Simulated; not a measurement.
# Li3VO4 (Pmn2_1):H_i (+1), local modes and isotope shifts

Aim: the vibrational modes that H_i brings to Li3VO4 (Pmn2_1) at charge +1. Model: a cell of 64 host atoms with 1 H put in, relaxed beforehand.

Method: plane-wave PAW DFT, LDA; finite-displacement force constants among the atoms nearest to a defect, the others at rest.

### 1. The starting structure

The cell holds 65 atoms: 24 Li, 8 V, 32 O and 1 H. Its edges and angles: a = 9.480 Å, b = 9.480 Å, c = 9.480 Å, α = 98.5°, β = 111.6°, γ = 119.0°. It derives from Li3VO4 (space group Pmn2_1). Nearest the centre at fractional (0.656, 0.585, 0.684): V32 at 0.85 Å, O52 at 0.98 Å, H65 at 1.78 Å, O61 at 2.08 Å, O56 at 2.11 Å, O47 at 2.17 Å, Li24 at 2.46 Å, Li10 at 2.58 Å. The cell carries charge +1.

The cell's shortest repeat is 9.5 Å.

### 2. Vibrational modes, charge +1

Displacing only the atoms next to the defect is far cheaper than the whole cell and serves for modes that stay there; each atom costs up to six self-consistent solves.

The 5 atoms nearest to the defect's light atom are displaced in turn, the others stay at rest.

phon.qp1/input.yaml reads:

```yaml
crystal:
  lattice:
    - [-6.18849639, 5.3281041, 4.81457782]
    - [6.18849639, -5.3281041, 4.81457782]
    - [6.18849639, 5.3281041, -4.81457782]
  atoms:
    - { symbol: Li, position: [0.3404483615, 0.12374983597, 0.45670712479] }
    - { symbol: Li, position: [0.33900644363, 0.62661973534, 0.95818523202] }
    - { symbol: Li, position: [0.83762189954, 0.12606956992, 0.96015333263] }
    - { symbol: Li, position: [0.84112735166, 0.62765027133, 0.45523491637] }
    - { symbol: Li, position: [0.41652882858, 0.37616722933, 0.29033367526] }
    - { symbol: Li, position: [0.41904796714, 0.87543603754, 0.79507724094] }
    - { symbol: Li, position: [0.91950159306, 0.3772497032, 0.7945901813] }
    - { symbol: Li, position: [0.92222022472, 0.87999591802, 0.29115182831] }
    - { symbol: Li, position: [0.4222352914, 0.12622322355, 0.04111179474] }
    - { symbol: Li, position: [0.38687503748, 0.60894538936, 0.52705255147] }
    - { symbol: Li, position: [0.91763748067, 0.12530394952, 0.53551308863] }
    - { symbol: Li, position: [0.92282516271, 0.6293442562, 0.04287596683] }
    - { symbol: Li, position: [0.32642118603, 0.37005491859, 0.7112633093] }
    - { symbol: Li, position: [0.33720986239, 0.87694692921, 0.20952228585] }
    - { symbol: Li, position: [0.83636541861, 0.3766600822, 0.20965051514] }
    - { symbol: Li, position: [0.92634186707, 0.96706561961, 0.72759409841] }
    - { symbol: Li, position: [0.08533633182, 0.24802902342, 0.33268780498] }
    - { symbol: Li, position: [0.09261356716, 0.75356786865, 0.83768252716] }
    - { symbol: Li, position: [0.59334784316, 0.25515376827, 0.83755519108] }
    - { symbol: Li, position: [0.5879279715, 0.74949215004, 0.33274430816] }
    - { symbol: Li, position: [0.18630867957, 0.26938800861, 0.92880235316] }
    - { symbol: Li, position: [0.165727942, 0.74880616613, 0.41342067067] }
    - { symbol: Li, position: [0.66756458947, 0.24703144235, 0.41270072458] }
    - { symbol: Li, position: [0.6675329748, 0.75511490107, 0.91572519581] }
    - { symbol: V, position: [0.08658013913, -0.0001825185, 0.08667605432] }
    - { symbol: V, position: [0.077419079, 0.49208558783, 0.58543800162] }
    - { symbol: V, position: [0.58271696327, -0.00766982881, 0.58736097525] }
    - { symbol: V, position: [0.58810221972, 0.49958752964, 0.08524513947] }
    - { symbol: V, position: [0.16950825765, -0.00548708627, 0.664926639] }
    - { symbol: V, position: [0.16415978108, 0.49798771268, 0.16592269953] }
    - { symbol: V, position: [0.66363855804, -0.00411878383, 0.16551978256] }
    - { symbol: V, position: [0.66413290355, 0.50036626024, 0.66143551549] }
    - { symbol: O, position: [0.21755626731, 0.16485950062, 0.27819592629] }
    - { symbol: O, position: [0.2112021215, 0.6621266978, 0.77380861156] }
    - { symbol: O, position: [0.71261810588, 0.16309381035, 0.77364250347] }
    - { symbol: O, position: [0.71849693941, 0.66840969831, 0.27414276783] }
    - { symbol: O, position: [0.41592000975, 0.32410883479, 0.08983250949] }
    - { symbol: O, position: [0.40451662503, 0.8190036682, 0.58677760724] }
    - { symbol: O, position: [0.90157914215, 0.31639131334, 0.58680893552] }
    - { symbol: O, position: [0.90619529396, 0.82187378163, 0.08106906482] }
    - { symbol: O, position: [0.20476697792, 0.42811245941, 0.54761517379] }
    - { symbol: O, position: [0.21523519266, 0.93957633383, 0.0470426129] }
    - { symbol: O, position: [0.71824639038, 0.44102294698, 0.0466931287] }
    - { symbol: O, position: [0.71280058305, 0.92270311171, 0.55732025694] }
    - { symbol: O, position: [0.14427730141, 0.44195764373, 0.97686483829] }
    - { symbol: O, position: [0.14756858145, 0.94000239408, 0.47560216678] }
    - { symbol: O, position: [0.64555071024, 0.43905280958, 0.47722666307] }
    - { symbol: O, position: [0.64279441923, 0.9380099457, 0.97609869373] }
    - { symbol: O, position: [0.13287503819, 0.15345147292, 0.70633363756] }
    - { symbol: O, position: [0.14387781141, 0.66667185403, 0.20437696283] }
    - { symbol: O, position: [0.64346387726, 0.16463626159, 0.2034529032] }
    - { symbol: O, position: [0.6348469729, 0.67687069908, 0.68925861596] }
    - { symbol: O, position: [0.3766166059, 0.05414371815, 0.81813368417] }
    - { symbol: O, position: [0.36997787854, 0.55048260657, 0.31881283781] }
    - { symbol: O, position: [0.86979034283, 0.04964962373, 0.31768657299] }
    - { symbol: O, position: [0.86624801096, 0.55370978026, 0.81358894381] }
    - { symbol: O, position: [0.49006915336, 0.04783237186, 0.43475828242] }
    - { symbol: O, position: [0.48497592757, 0.54889724297, 0.93017795019] }
    - { symbol: O, position: [0.99857676017, 0.0666985521, 0.94242680451] }
    - { symbol: O, position: [0.98416147052, 0.54822767217, 0.43316489728] }
    - { symbol: O, position: [0.48958155269, 0.32918421621, 0.66356989916] }
    - { symbol: O, position: [0.48714214902, 0.81999685896, 0.16546006095] }
    - { symbol: O, position: [0.98754885604, 0.32202362983, 0.16528942973] }
    - { symbol: O, position: [0.99279821244, 0.81952551217, 0.66530705279] }
    - { symbol: H, position: [0.66856815574, 0.7624177325, 0.63394644563] }
  host:
    repeats: [1, 1, 1]
    atoms:
      - { symbol: Li, position: [0.33902081, 0.12914488, 0.45730093] }
      - { symbol: Li, position: [0.33902081, 0.62914488, 0.95730093] }
      # ... 62 more atoms of the perfect host
total_charge: 1
basis:
  ecutwfc: 420
  xc_grid: 2
hamiltonian:
  xc: lda
kpoints:
  mp_grid: { grid: [1, 1, 1] }
scf:
  occupations: { method: fermi_dirac, width: 0.01 }
  max_iter: 60
output: {}
checkpoint:
  read: "../qp1.relax_smeared.run"
  write: "../phon.qp1.run"
  compress: false
  write_wavefunctions: false
  write_every: 100000
phonons:
  supercell: [1, 1, 1]
  displaced_sites: [9, 15, 43, 51, 64]
```

On the command line:

```
> dft run input.yaml --threads 4 --pin off --max-ram 7536MiB --backend cpu --events-out ev --progress --plain --runs-dir out
```

Numbers of over 12 decimals in the logs are rounded to 6 here.

The program printed:

```text
[... repeated set-up lines and file paths are left out, and long positions are rounded to six places ...]
Engine: dft, x86_64-unknown-linux-gnu
Pseudopotentials: kind: paw
Pseudopotential: Li, paw, valence charge 3, recommended cutoff 420 eV (normal), Li.paw
Pseudopotential: V, paw, valence charge 13, recommended cutoff 420 eV (normal), V.paw
Pseudopotential: O, paw, valence charge 6, recommended cutoff 420 eV (normal), O.paw
Pseudopotential: H, paw, valence charge 1, recommended cutoff 420 eV (normal), H.paw
Functional definition: SPW92
  exchange = slater_x
  correlation = pw_c
Crystal: 65 atoms, lattice volume = 635.003 Å³
Basis set: ecut = 420 eV, 12421 PW (Γ), exchange–correlation on 128×128×128 points (8 copies of the dense FFT grid, shifted against one another)
Bands: 249, of which v1, the nominal top of the filled ones, is band 184 counted from 1 (183 counted from 0)
Symmetry: 1 space group operations
k-points: 1
Non-local potential: Li, projectors of the file, l = 0: 3, l = 1: 2, l = 2: 1
Non-local potential: V, projectors of the file, l = 0: 3, l = 1: 2, l = 2: 3, l = 3: 1
Non-local potential: O, projectors of the file, l = 0: 2, l = 1: 2, l = 2: 1
Non-local potential: H, projectors of the file, l = 0: 2, l = 1: 1
PAW form: soft (Blöchl's): semilocal exchange-correlation on the pseudo side does not see the compensation charge
PAW frozen core: V, regenerated for the run's functional, and the local potential with it (the file was generated under x = pbe(κ = 0.804, μ = 0.219515), c = pbe(β = 0.066725))
PAW frozen core: O, regenerated for the run's functional, and the local potential with it (the file was generated under x = pbe(κ = 0.804, μ = 0.219515), c = pbe(β = 0.066725))
PAW one-centre angular grid: Li, 110 points (default); XC on 64 Gauss nodes
PAW one-centre angular grid: V, 590 points (default); XC on 64 Gauss nodes
PAW one-centre angular grid: O, 110 points (default); XC on 64 Gauss nodes
PAW one-centre angular grid: H, 110 points (default); XC on 64 Gauss nodes
Initial density: read from a saved state, or passed on in memory by an earlier SCF of this step, an earlier step, the calling program or the single point that the run made first
Stability of the state it starts from, as read at its close in the unpolarized treatment: not read negative (Ritz values of 1 − χ₀K, real part plus size of imaginary part, from 1.2 to 3.0, by its mixing steps under no symmetry)
Initial wavefunctions: those read from a saved state, or passed on in memory by an earlier step or the calling program
Functional: x = slater, c = lda
iter 1 solved again at ethr=2.30e-11 eV; its pass at ethr=3.10e-3 eV (dr2=8.47e-8 eV) is discarded
SCF iter   1: F=—  HF=-45587.188566 eV  |F-HF|=—  |Δ(HF+E_count)|=         —  Δρ=3.52e-6  dr2=8.39e-8  ethr=2.30e-11  ⟨swp⟩=1.0  Hψ=690  notcnv=0
preconditioner: auto → Resta (q_TF=auto, 2.491 Å⁻¹)  ε∞=4.8  [insulator: Δε(μ)=3.499 eV  Ē_g=12.026 eV  σ=0.010 eV  W_gap=1.00  n_scr=162 (ndim 8)  ℏωp=23.6 eV  f_vac=0.028  D(μ)=0.00/eV (n_scr^D=0)  ε∞_Penn≈4.8]
SCF iter   2: F=—  HF=-45587.188566 eV  |F-HF|=—  |Δ(HF+E_count)|=   1.68e-9  Δρ=3.23e-6  dr2=7.79e-8  ethr=2.28e-11  ⟨swp⟩=2.0  Hψ=415  notcnv=0
SCF iter   3: F=—  HF=-45587.188566 eV  |F-HF|=—  |Δ(HF+E_count)|=   9.51e-9  Δρ=9.23e-7  dr2=8.60e-9  ethr=2.12e-11  ⟨swp⟩=2.0  Hψ=309  notcnv=0
SCF iter   4: F=—  HF=-45587.188566 eV  |F-HF|=—  |Δ(HF+E_count)|=  6.84e-10  Δρ=7.27e-7  dr2=3.99e-9  ethr=2.34e-12  ⟨swp⟩=2.0  Hψ=317  notcnv=0
SCF iter   5: F=—  HF=-45587.188566 eV  |F-HF|=—  |Δ(HF+E_count)|=  7.42e-10  Δρ=2.34e-7  dr2=3.43e-10  ethr=1.09e-12  ⟨swp⟩=2.0  Hψ=360  notcnv=0
SCF iter   6: F=—  HF=-45587.188566 eV  |F-HF|=—  |Δ(HF+E_count)|=  5.82e-11  Δρ=1.27e-7  dr2=7.66e-11  ethr=1.00e-12  ⟨swp⟩=1.0  Hψ=249  notcnv=0
[...]
SCF 8 converged in 12 iterations: F = -45587.188515 eV  dr2 = 5.79e-12
[...]
SCF 9 converged in 6 iterations: F = -45587.188521 eV  dr2 = 5.08e-12
[...]
SCF 10 converged in 13 iterations: F = -45587.188507 eV  dr2 = 6.36e-13
[...]
SCF 11 converged in 5 iterations: F = -45587.188500 eV  dr2 = 4.46e-12
[...]
SCF 12 converged in 12 iterations: F = -45587.188474 eV  dr2 = 5.66e-12
[...]
SCF 13 converged in 6 iterations: F = -45587.188479 eV  dr2 = 4.13e-12
[...]
SCF 14 converged in 11 iterations: F = -45587.188558 eV  dr2 = 1.76e-12
[...]
SCF 27 converged in 5 iterations: F = -45587.188540 eV  dr2 = 5.20e-12
[...]
SCF 28 converged in 12 iterations: F = -45587.188544 eV  dr2 = 2.17e-12
[...]
SCF 29 converged in 5 iterations: F = -45587.188542 eV  dr2 = 4.63e-12
[...]
SCF 30 converged in 12 iterations: F = -45587.188551 eV  dr2 = 1.11e-12
[...]
SCF 31 converged in 5 iterations: F = -45587.188554 eV  dr2 = 2.81e-12
SCF converged after 7 iterations
Free energy (F): -45587.188566 eV
Harris-Foulkes:  -45587.188566 eV  (|F-HF|=4.37e-11)
Internal energy: -45587.188566 eV  (E = F + TS)
E sigma→0 (E₀):  -45587.188566 eV
Fermi energy:    5.087629 eV
--- Per-component energies (eV) ---
  E_band       = -4811.689301
  E_kinetic    = 8842.745076
  E_local      = -28283.129019  (includes V_loc(G=0)·N_el)
  E_nonlocal   = 444.161751
  E_hartree    = 10926.239272
  E_xc         = -3625.835221
  E_vxc        = -4656.246356  (∫ρ·V_xc dr)
  E_paw        = -13628.229926  (= ΣΔE_a)
  E_vpaw       = -3011.780078  (= ΣTr[D̂ρ^β])
  E_aug_tail   = 0.080802  (compensation charges beyond the density's cutoff)
  E_ewald      = -20269.091988
  E_core_change = 5.870686  (= ΣΔE_core)
  E_smearing   = -0.000000  (= −TS)
  E_closure    = 0.000000  (closes the sum)
  E_deformation_potential = 15.906448  (in the stress; not in F)
  Σ components = -45587.188566   (vs F -45587.188566, Δ=0.00e0)
--- Forces (eV/Å), atoms counted from 1 ---
  atom   1  Li    -0.00042443     0.00007202    -0.00027677
  atom   2  Li     0.00037066     0.00041261     0.00026199
  [... 7 atoms left out ...]
  atom  10  Li     0.00078968     0.00008458     0.00006920
  [... 2 atoms left out ...]
  atom  13  Li    -0.00022085     0.00003660    -0.00004377
  [... 10 atoms left out ...]
  atom  24  Li     0.00077306    -0.00028153     0.00040786
  [... 7 atoms left out ...]
  atom  32  V      0.00125170    -0.00162511     0.00016669
  [... 14 atoms left out ...]
  atom  47  O     -0.00041404    -0.00080882     0.00026640
  [... 4 atoms left out ...]
  atom  52  O     -0.00126959     0.00145944    -0.00077133
  [... 3 atoms left out ...]
  atom  56  O      0.00028479     0.00152372    -0.00028264
  [... 4 atoms left out ...]
  atom  61  O      0.00053005    -0.00031229    -0.00037153
  [... 2 atoms left out ...]
  atom  64  O      0.00038703    -0.00012230     0.00028338
  atom  65  H      0.00029549    -0.00206556     0.00087600
  max |Σ_I F_I| component: 1.82e-6 eV/Å
--- Band table (eV) ---
  k-point 0: bands = ["-59.6719", "-59.1972", "-59.1754", "-59.0392", [... 241 left out ...] "14.3155", "14.3800", "14.5127", "14.6298"]
--- Phonons: 30 displaced members + reference (amplitude 0.0025 Å, Σ member SCF iterations 257) ---
  symmetry images taken by strict's conditions (phonons.symmetry_images: auto; settled by no image being taken that strict refuses)
  force constants formed among 5 of 65 sites (Li 9, Li 15, O 43, O 51, H 64); the other 60 at rest. The modes move the named sites alone.
  the frequencies, the zero-point energy and the sums are of the block with the acoustic sum rule laid on its rows. Row sums over every site: 2.4e-4 eV/Å² at the most
  transpose residual: 4.0e-4 eV/Å²
  largest component of a force at the reference: 2.1e-3 eV/Å on a named site, 1.6e-3 eV/Å on a site at rest
  frequencies among the named sites at Γ of the cell (cm⁻¹): 251.11 265.15 275.89 327.73 343.98 428.50 453.10 509.87 546.57 582.52 602.28 694.82 875.92 1083.64 2893.31
  unstable modes among the named sites: 0
  frequencies as built, with no sum rule (cm⁻¹): 251.12 265.15 275.90 327.73 343.98 428.50 453.11 509.88 546.58 582.53 602.28 694.82 875.91 1083.66 2893.31
  zero-point energy: 0.628251 eV/cell   skipped modes (ω ≤ 0): 0
  not written: the harmonic force-constant file, the file of eigenvectors (these modes' are written with the force constants), the density of states and the dispersion, which are of every site
```

It took 67 s on 4 threads of Intel Xeon Platinum 8488C (Sapphire Rapids), shared host; peak memory 0.86 GiB.

Reading the cycles: dr2 is the Hartree energy of the density residual (eV), the measure of convergence; HF is the Harris–Foulkes estimate of the energy, which meets the free energy F at convergence.

Frequencies (cm⁻¹): 251, 265, 276, 328, 344, 428, 453, 510, 547, 583, 602, 695, 876, 1084, 2893.

The highest modes, neighbours within 0.3 cm⁻¹ together, with the atoms that hold the largest share of the mass-weighted motion:

| mode (cm⁻¹) | modes | mostly on | share |
| --- | --- | --- | --- |
| 2893 | 1 | H65 | 0.93 |
| 1084 | 1 | H65 | 0.94 |
| 876 | 1 | H65 | 0.91 |
| 695 | 1 | O44 | 0.94 |
| 602 | 1 | O52 | 0.92 |
| 583 | 1 | Li16 | 0.87 |
| 547 | 1 | Li16 | 0.87 |
| 510 | 1 | Li10 | 0.85 |
| 453 | 1 | Li10 | 0.98 |
| 428 | 1 | Li10 | 0.89 |
| 344 | 1 | Li16 | 0.53 |
| 328 | 1 | 2 O atoms | 0.67 |

Displacements in the mode at 2893 cm⁻¹, the longest set to 1:

| atom | x | y | z |
| --- | --- | --- | --- |
| H65 | -0.04 | -0.52 | 0.85 |
| O52 | 0.00 | 0.04 | -0.06 |

The same force constants with one atom's mass changed (harmonic; one of equivalent atoms and modes; a selection: the three modes with most weight on each atom were tried, and rows pass where the shift fits the atom's share). 0.113 u is the muon, whose zero-point motion makes the harmonic value poor.

| atom | mass (u) | new mass (u) | mode (cm⁻¹) | with the new mass (cm⁻¹) | old over new |
| --- | --- | --- | --- | --- | --- |
| H65 | 1.008 | 0.113 | 2893 | 8373 | 0.346 |
| H65 | 1.008 | 0.113 | 1084 | 3152 | 0.344 |
| H65 | 1.008 | 2.014 | 2893 | 2115 | 1.368 |
| H65 | 1.008 | 2.014 | 1084 | 794 | 1.364 |
| H65 | 1.008 | 2.014 | 876 | 657 | 1.333 |
| H65 | 1.008 | 3.016 | 2893 | 1784 | 1.622 |
| H65 | 1.008 | 3.016 | 1084 | 677 | 1.600 |
| O44 | 15.999 | 17.999 | 695 | 658 | 1.056 |
| O52 | 15.999 | 17.999 | 602 | 570 | 1.056 |
| O44 | 15.999 | 17.999 | 328 | 316 | 1.037 |
| O44 | 15.999 | 17.999 | 276 | 270 | 1.023 |
| O52 | 15.999 | 17.999 | 265 | 254 | 1.043 |
| O52 | 15.999 | 17.999 | 251 | 238 | 1.055 |

### 3. Summary of results

| Quantity | Value |
| --- | --- |
| atoms displaced | 5 |
| highest modes | 2893, 1084, 876, 695 cm⁻¹ |
| highest mode lies on | H65, share 0.93 |

**Reading.** The highest mode among the displaced atoms lies at 2893 cm⁻¹, with a share of 0.93 on H65. More than 3 % above the host's highest zone-centre mode (978 cm⁻¹, from a linear-response run of the host's unit cell, which may be at another functional or a lower cutoff, so it is good to some per cent) lie 2893 cm⁻¹ (H65), 1084 cm⁻¹ (H65). A mode above the host's spectrum can't spread into the crystal, and holding atoms can only lower the highest mode, so that one is local unless the host has higher modes off the zone centre. In the relaxed cell the nearest neighbours of H65 are O52 at 1.02 Å, O44 at 1.72 Å and Li16 at 1.96 Å. Deuterium moves the 2893 cm⁻¹ mode to 2115 cm⁻¹, a ratio of 1.368 against √2 = 1.414 for a hydrogen on a fixed wall. These values are harmonic: anharmonicity lowers a free stretch of hydrogen by some per cent, and for hydrogen in a short hydrogen bond or a bridge it is much larger. Limits: harmonic modes at zero temperature, the far atoms held, one cell of 65 atoms sampled at the zone centre, and LDA's own bond lengths, which move frequencies by a few per cent.

[Logs are printed without paths, hosts, clocks, repeated set-up lines and the standing remarks that a program may print on its own settings, such as how far it seeks lower states.]

[Hosts, paths, dates, database ids (printed as entryN), source tags and the programs' standing remarks are cut or masked in the printed files.]

[For some hosts the program warned that the k-mesh of the response run may be too coarse for force constants and the static dielectric constant; such warnings are not shown here.]
